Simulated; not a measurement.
# The vacancy V_Rb in Rb2SiF6 (Fm-3m) at charge −1, part 2 of 2

One charge state (−1) of a vacancy in Rb2SiF6 (Fm-3m), run in a cell of 36 host atoms with 1 Rb taken out.

Plane-wave PAW DFT, PBEsol; relaxation and single points of a defect supercell at fixed charge in a uniform background.

So far: Set-up; Relaxation, PBEsol.

**3. Single point on the relaxed structure**

Level of this step: plane-wave PAW DFT, PBEsol; single point of a charged defect supercell on the structure relaxed with PBEsol; PAW set soft_1.

This run also reports how far each state near the gap is spread.

File qm1.point/input.yaml:

```yaml
crystal:
  checkpoint: "../qm1.relax.run"
  host: checkpoint
total_charge: -1
basis:
  ecutwfc: 420
  xc_grid: 2
hamiltonian:
  xc: pbesol
  pseudopotentials: { kind: paw, paw: { folder: soft_1 }, xc_functional: pbe }
kpoints:
  mp_grid: { grid: [1, 1, 1] }
scf:
  occupations: { method: fermi_dirac, width: 0.01 }
  max_iter: 60
output:
  forces: true
  eigenvalues: true
  charged_corrections:
    epsilon: 1.95
    static_epsilon: 5.55
    defect_position: [0.75, 0.25, 0.25]
  eigenstates: { localisation: true }
  populations: true
  band_densities: [{ bands: [v1, v1] }, { bands: [c1, c1] }]
  write_density: true
  write_potential: true
  volumetric_format: npy
checkpoint:
  read: "../qm1.relax.run"
  write: "../qm1.point.run"
  compress: false
  write_wavefunctions: false
  write_every: 100000
```

The run is started by

```
> dft run input.yaml --threads 4 --pin off --max-ram 15073MiB --backend cpu --events-out ev --progress --plain --runs-dir out
```

Numbers of over 12 decimals in the logs are rounded to 6 here.

What it wrote:

```text
[...]
crystal.checkpoint: the structure is that of <dir>, a `relax` run, at its step 5: its result, under pbesol at a charge of -1 e; 35 atoms read, 0 with a starting moment; crystal.structure_sha256 for this input is
[...]
Crystal: 35 atoms, lattice volume = 596.789 Å³
Basis set: ecut = 420 eV, 11633 PW (Γ), exchange–correlation on 120×120×120 points (8 copies of the dense FFT grid, shifted against one another)
Bands: 159, of which v1, the nominal top of the filled ones, is band 124 counted from 1 (123 counted from 0)
Symmetry: 1 space group operations
[...]
k-points: 1
[...]
SCF iter   3: F=-44256.463527 eV  HF=-44256.463527 eV  |F-HF|=3.73e-9  |Δ(HF+E_count)|=   8.95e-9  Δρ=1.36e-6  dr2=6.58e-9  ethr=1.69e-11  ⟨swp⟩=6.0  Hψ=960  notcnv=0
SCF 1 converged in 3 iterations: F = -44256.463527 eV  dr2 = 6.58e-9
[...]
WARN: The input density's exchange-correlation potential varies sharply where the density is thin. Do not read a vacuum level from v_tot or v_xc, or from such a field of the output density. [...]
SCF converged after 3 iterations
Free energy (F): -44256.463527 eV
[...]
Internal energy: -44256.463527 eV  (E = F + TS)
E sigma→0 (E₀):  -44256.463527 eV
Fermi energy:    3.817930 eV
[...]
--- Forces (eV/Å), atoms counted from 1 ---
  atom   1  Rb    -0.00000348    -0.00002957    -0.00101554
  atom   2  Rb    -0.00031027     0.00059677    -0.00030866
  [... 9 atoms left out ...]
  atom  12  F      0.00119683     0.00019728    -0.00111871
  [... 1 atom left out ...]
  atom  14  F     -0.00053991     0.00197511     0.00066728
  [... 1 atom left out ...]
  atom  16  F      0.00038005    -0.00014861    -0.00160332
  [... 5 atoms left out ...]
  atom  22  F     -0.00096212    -0.00015261     0.00108998
  [... 1 atom left out ...]
  atom  24  F     -0.00011840    -0.00064722    -0.00017520
  [... 1 atom left out ...]
  atom  26  F      0.00036480    -0.00180598     0.00148361
  [... 3 atoms left out ...]
  atom  30  F      0.00046579     0.00030738     0.00064162
  atom  31  F      0.00111462     0.00012264     0.00080710
  [... 2 atoms left out ...]
  atom  34  F     -0.00050637    -0.00060144    -0.00077193
  atom  35  F     -0.00239733     0.00093724    -0.00059616
  max |Σ_I F_I| component: 1.52e-5 eV/Å
--- Charged-cell corrections in eV (Makov–Payne, q = -1.000 e, ε = 1.950 of the electrons, 5.550 with the ions) ---
[...]
E_corr1          = +1.244281  (monopole, q²α_M/2εL)
  F Makov-Payne    = n/a  (the rows are of the electrons' constant alone; dft place-levels tells what screens the charge)
[...]
--- Band table (eV) ---
[...]
--- Löwdin populations: 35 sites ---
  site symbol       q [e]
     0     Rb      8.1119
     1     Rb      8.1119
  [... 9 atoms left out ...]
    11      F      7.5285
  [... 1 atom left out ...]
    13      F      7.5284
  [... 1 atom left out ...]
    15      F      7.5284
  [... 5 atoms left out ...]
    21      F      7.5284
  [... 1 atom left out ...]
    23      F      7.5285
  [... 1 atom left out ...]
    25      F      7.5284
  [... 3 atoms left out ...]
    29      F      7.5285
    30      F      7.5284
  [... 2 atoms left out ...]
    33      F      7.5285
    34      F      7.5284
  spilling = 0.006426 (of n_electrons = 248.000000)
--- Band densities, each state counted as filled ---
  window                                       electrons  max residual (eV)  cut levels
  bands: [v1, v1]                               2.000000             3.3e-9           1
  bands: [c1, c1]                               2.000000             6.8e-5           0
```

The job ended after 2.5 s (4 threads of Arm Neoverse V2, shared host; peak memory 0.59 GiB; 8.2 s of CPU time).

From eigenstates.tsv, first k-point; energies on the run's zero. The participation number counts the atoms that a state is spread over, of 35; bands count from 0.

| spin | band | energy (eV) | occupation | participation | largest share on | share |
| --- | --- | --- | --- | --- | --- | --- |
| both | 118 | 0.146 | 2.00 | 24.4 | F35 | 0.04 |
| both | 119 | 0.183 | 2.00 | 21.3 | F21 | 0.06 |
| both | 120 | 0.183 | 2.00 | 21.3 | F35 | 0.07 |
| both | 121 | 0.188 | 2.00 | 20.3 | F19 | 0.07 |
| both | 122 | 0.189 | 2.00 | 20.8 | F22 | 0.08 |
| both | 123 | 0.189 | 2.00 | 19.3 | F34 | 0.09 |
| both | 124 | 7.433 | 0.00 | 33.7 | F16 | 0.03 |
| both | 125 | 9.756 | 0.00 | 23.1 | Rb4 | 0.10 |
| both | 126 | 9.757 | 0.00 | 23.2 | Rb6 | 0.10 |
| both | 127 | 9.861 | 0.00 | 29.0 | Rb5 | 0.06 |
| both | 128 | 10.041 | 0.00 | 28.7 | F29 | 0.06 |

Under PBEsol at the zone centre alone, the highest filled state is spread over 19 of 35 atoms, and the lowest empty one, 7.24 eV above it, is spread over 34 of 35 atoms.

Valence electrons by atom (Löwdin), nearest atoms first, with the excess over far atoms of the same element, which can also hold differences between inequivalent host sites (the log counts sites from 0):

| atom | distance from the centre (Å) | electrons | excess |
| --- | --- | --- | --- |
| F16 | 3.10 | 7.528 | -0.015 |
| F35 | 3.10 | 7.528 | -0.015 |
| F22 | 3.10 | 7.528 | -0.015 |
| F30 | 3.10 | 7.528 | -0.015 |
| F24 | 3.10 | 7.529 | -0.015 |
| F26 | 3.10 | 7.528 | -0.015 |
| F34 | 3.10 | 7.528 | -0.015 |
| F14 | 3.10 | 7.528 | -0.015 |

Smooth density of the highest filled band in the bc plane at fractional x = 0.750, through the centre, with atoms of Rb and F within 0.45 Å of it.

Values in units of 1e-2 Å⁻³, 13 rows by 16 columns, each cell a mean:
```
1.2 0.4 0.0 0.0 0.0 0.0 0.2 0.9 1.3 0.8 0.1 0.0 0.0 0.0 0.4 1.5
0.2 0.1 0.0 0.0 0.0 0.0 0.0 0.1 0.3 0.2 0.0 0.0 0.0 0.0 0.1 0.3
0.0 0.0 0.0 0.0 0.0 0.0 0.0 0.0 0.0 0.0 0.0 0.0 0.0 0.0 0.0 0.0
0.0 0.0 0.0 0.0 0.0 0.0 0.0 0.0 0.0 0.0 0.0 0.0 0.0 0.0 0.0 0.0
0.1 0.0 0.0 0.0 0.0 0.0 0.0 0.1 0.2 0.1 0.0 0.0 0.0 0.0 0.1 0.2
1.0 0.3 0.0 0.0 0.0 0.0 0.2 0.8 1.4 0.7 0.1 0.0 0.0 0.0 0.4 1.3
1.7 0.7 0.1 0.0 0.0 0.0 0.3 1.8 1.6 0.9 0.1 0.0 0.0 0.0 0.4 1.3
0.6 0.2 0.0 0.0 0.0 0.0 0.1 0.5 0.5 0.2 0.0 0.0 0.0 0.0 0.1 0.4
0.0 0.0 0.0 0.0 0.0 0.0 0.0 0.0 0.0 0.0 0.0 0.0 0.0 0.0 0.0 0.0
0.0 0.0 0.0 0.0 0.0 0.0 0.0 0.0 0.0 0.0 0.0 0.0 0.0 0.0 0.0 0.0
0.0 0.0 0.0 0.0 0.0 0.0 0.0 0.0 0.0 0.0 0.0 0.0 0.0 0.0 0.0 0.0
0.4 0.1 0.0 0.0 0.0 0.0 0.1 0.3 0.3 0.1 0.0 0.0 0.0 0.0 0.1 0.3
1.8 0.6 0.1 0.0 0.0 0.0 0.3 1.5 1.2 0.6 0.1 0.0 0.0 0.0 0.3 1.2
```
Columns run along b (8.4 Å), rows up along c (8.4 Å). Atoms in or near the plane, at fractional coordinates: Rb at (0.75, 0.75), Rb at (0.25, 0.75), Rb at (0.75, 0.25), F at (0.99, 0.99), F at (0.51, 0.51), F at (0.51, 0.99).

Smooth density of the lowest empty band in the bc plane at fractional x = 0.750, through the centre, with atoms of Rb and F within 0.45 Å of it.

Values in units of 1e-2 Å⁻³, 13 rows by 16 columns, each cell a mean:
```
0.1 0.1 0.3 0.3 0.3 0.3 0.2 0.1 0.1 0.1 0.3 0.5 0.5 0.4 0.2 0.1
0.3 0.3 0.2 0.1 0.1 0.2 0.3 0.3 0.3 0.3 0.2 0.2 0.1 0.2 0.3 0.3
0.5 0.4 0.1 0.6 0.8 0.2 0.3 0.5 0.5 0.4 0.1 0.5 0.8 0.2 0.2 0.5
0.5 0.4 0.1 0.7 1.0 0.2 0.3 0.5 0.5 0.4 0.1 0.7 1.0 0.2 0.2 0.5
0.3 0.3 0.2 0.1 0.2 0.1 0.3 0.3 0.3 0.3 0.2 0.1 0.1 0.2 0.3 0.3
0.1 0.2 0.3 0.3 0.3 0.3 0.2 0.1 0.1 0.1 0.3 0.4 0.4 0.4 0.2 0.1
0.1 0.1 0.3 0.4 0.4 0.3 0.2 0.1 0.1 0.1 0.3 0.5 0.5 0.4 0.2 0.1
0.1 0.2 0.3 0.3 0.3 0.3 0.3 0.2 0.1 0.2 0.3 0.3 0.3 0.4 0.3 0.2
0.3 0.3 0.3 0.3 0.3 0.3 0.3 0.3 0.3 0.3 0.1 0.2 0.3 0.1 0.2 0.3
0.4 0.3 0.3 0.3 0.3 0.3 0.3 0.3 0.4 0.3 0.1 0.9 1.2 0.3 0.2 0.3
0.3 0.3 0.3 0.3 0.3 0.3 0.3 0.3 0.3 0.3 0.1 0.3 0.4 0.1 0.2 0.3
0.2 0.2 0.3 0.3 0.3 0.3 0.3 0.2 0.2 0.3 0.3 0.3 0.3 0.3 0.3 0.2
0.1 0.1 0.3 0.3 0.4 0.3 0.2 0.1 0.1 0.1 0.4 0.5 0.5 0.4 0.2 0.1
```
Columns run along b (8.4 Å), rows up along c (8.4 Å). Atoms in or near the plane, at fractional coordinates: Rb at (0.75, 0.75), Rb at (0.25, 0.75), Rb at (0.75, 0.25), F at (0.99, 0.99), F at (0.51, 0.51), F at (0.51, 0.99).

Valence density in the bc plane at fractional x = 0.750, through the centre, with atoms of Rb and F within 0.45 Å of it. It is the smooth field of the valence electrons, not physical close to the nuclei.

Values in e/Å³, 13 rows by 16 columns, each cell a mean:
```
1.9 0.4 0.1 0.0 0.0 0.0 0.2 1.2 2.1 0.6 0.1 0.0 0.0 0.1 0.3 1.6
0.2 0.1 0.2 0.5 0.6 0.3 0.1 0.1 0.2 0.1 0.2 0.5 0.6 0.3 0.1 0.2
0.0 0.1 0.7 1.8 1.8 1.2 0.2 0.0 0.0 0.1 0.7 1.7 1.8 1.2 0.2 0.0
0.0 0.1 0.8 1.8 1.8 1.4 0.2 0.0 0.0 0.1 0.8 1.8 1.8 1.4 0.3 0.0
0.1 0.1 0.2 0.7 0.9 0.4 0.1 0.1 0.1 0.1 0.2 0.7 0.9 0.4 0.1 0.1
1.3 0.3 0.1 0.1 0.1 0.0 0.1 0.9 1.5 0.5 0.1 0.1 0.1 0.1 0.2 1.1
2.6 0.5 0.0 0.0 0.0 0.0 0.2 1.6 3.1 0.8 0.1 0.0 0.0 0.0 0.3 2.2
0.4 0.1 0.0 0.0 0.0 0.0 0.1 0.3 0.4 0.2 0.1 0.1 0.2 0.1 0.1 0.3
0.0 0.0 0.0 0.0 0.0 0.0 0.0 0.0 0.0 0.1 0.4 1.2 1.4 0.7 0.1 0.0
0.0 0.0 0.0 0.0 0.0 0.0 0.0 0.0 0.0 0.1 0.9 1.9 1.7 1.5 0.3 0.0
0.0 0.0 0.0 0.0 0.0 0.0 0.0 0.0 0.0 0.1 0.5 1.5 1.6 0.9 0.2 0.0
0.2 0.1 0.0 0.0 0.0 0.0 0.0 0.2 0.2 0.1 0.1 0.2 0.3 0.1 0.1 0.2
2.2 0.4 0.0 0.0 0.0 0.0 0.2 1.4 2.5 0.7 0.1 0.0 0.0 0.0 0.3 1.9
```
Columns run along b (8.4 Å), rows up along c (8.4 Å). Atoms in or near the plane, at fractional coordinates: Rb at (0.75, 0.75), Rb at (0.25, 0.75), Rb at (0.75, 0.25), F at (0.99, 0.99), F at (0.51, 0.51), F at (0.51, 0.99).

**4. A series in k-mesh**

File qm1.s0/input.yaml:

```yaml
crystal:
  checkpoint: "../qm1.relax.run"
  host: checkpoint
total_charge: -1
basis:
  ecutwfc: 420
  xc_grid: 2
hamiltonian:
  xc: pbesol
  pseudopotentials: { kind: paw, paw: { folder: soft_1 }, xc_functional: pbe }
kpoints:
  mp_grid: { grid: [1, 1, 1], shift: [0.25, 0.25, 0.25] }
scf:
  occupations: { method: fermi_dirac, width: 0.01 }
  max_iter: 60
output:
  forces: true
  eigenvalues: true
  charged_corrections:
    epsilon: 1.95
    static_epsilon: 5.55
    defect_position: [0.75, 0.25, 0.25]
checkpoint:
  read: "../qm1.relax.run"
  write: "../qm1.s0.run"
  compress: false
  write_wavefunctions: false
  write_every: 100000
```

Single points on the same structure, on Arm Neoverse V2, shared host:

| setting | threads | energy less the last (eV) | largest force (eV/Å) | SCF cycles | time | peak memory (GiB) |
| --- | --- | --- | --- | --- | --- | --- |
| 1x1x1 quarter point | 4 | 0.0011 | 0.009 | 5 | 4.8 s | 0.8 |
| 1x1x1 zone corner | 4 | 0.0312 | 0.005 | 5 | 2.6 s | 0.76 |
| 2x2x2 Gamma | 4 | 0.0023 | 0.009 | 5 | 14 s | 2.1 |
| 2x2x2 shifted | 4 | 0.0011 | 0.009 | 5 | 15 s | 1.9 |
| 3x3x3 Gamma | 4 | 0.0000 | 0.009 | 5 | 51 s | 2.4 |

From the caveats of place-levels on the PBEsol run of this state at the zone centre alone, each cut to its opening words:

- charge −1: it parts from the run at its places by a charge that spreads by about 3.8 Å along one vector (1.5 Å or more is wide), by its potential at epsilon 1.95, taken [...]
- charge −1: its only k-point is the zone centre, where a defect's energies can be off by tenths of an eV or more
- charge −1: its alignment with the host at atomic sites is doubtful: the mean over the far sites moves by -0.2797 eV from their farther parts to their nearer, more than [...]

**5. Summary of results**

| Property | Result |
| --- | --- |
| charge | −1 |
| total moment | none, the run has no spin polarisation |
| energy gained in the first finished relaxation of this state as set up | 0.98 eV, from the randomly displaced start |
| largest displacement from the ideal sites | 0.11 Å |
| atoms nearest to the centre | F 3.10, F 3.10, F 3.10, F 3.10, F 3.10, F 3.10, F 3.10, F 3.10, F 3.10, F 3.10, F 3.10, F 3.11 Å |
| highest filled state at the first k-point | spread over 19 of 35 atoms |
| lowest empty state at the first k-point | 7.24 eV above it, spread over 34 of 35 atoms |

In words: At charge −1 the cell relaxes by 0.98 eV from its start (a figure that depends in part on that start) in its first finished relaxation; after the last one (PBEsol) atoms stand up to 0.11 Å from the ideal sites; at the first k-point the highest filled state is spread over 19 of 35 atoms and the lowest empty one lies 7.24 eV above it. place-levels (PBEsol) holds charge −1 at 0 μB, and puts (0/−1) at 0.34 eV above the valence top, with a gap of 7.26 eV. The energy fell by 0.979 eV from the randomly displaced start; against the sites as typed, F19 ends farthest off, by 0.11 Å, once the mean shift is taken out. Against a neutral run at the same places, place-levels reads the difference in charge as wide (3.78 Å where it is widest against the cell, wide from 1.46 Å); the carrier so read can be that of either run. What this leaves open: sampling at the zone centre alone can move energies of charged and open-shell states by tenths of an eV or more in cells of this size; the images are only 8.4 Å apart; PBEsol makes the gap too small and tends to spread out bound carriers.

[Logs are printed without paths, hosts, clocks, repeated set-up lines and the standing remarks that a program may print on its own settings, such as how far it seeks lower states.]

[Hosts, paths, dates, database ids (printed as entryN), source tags and the programs' standing remarks are cut or masked in the printed files.]

[A defect's name tells the site on which it was built; relaxed atoms can leave that site.]

[For some hosts the program warned that the k-mesh of the response run may be too coarse for force constants and the static dielectric constant; such warnings are not shown here.]
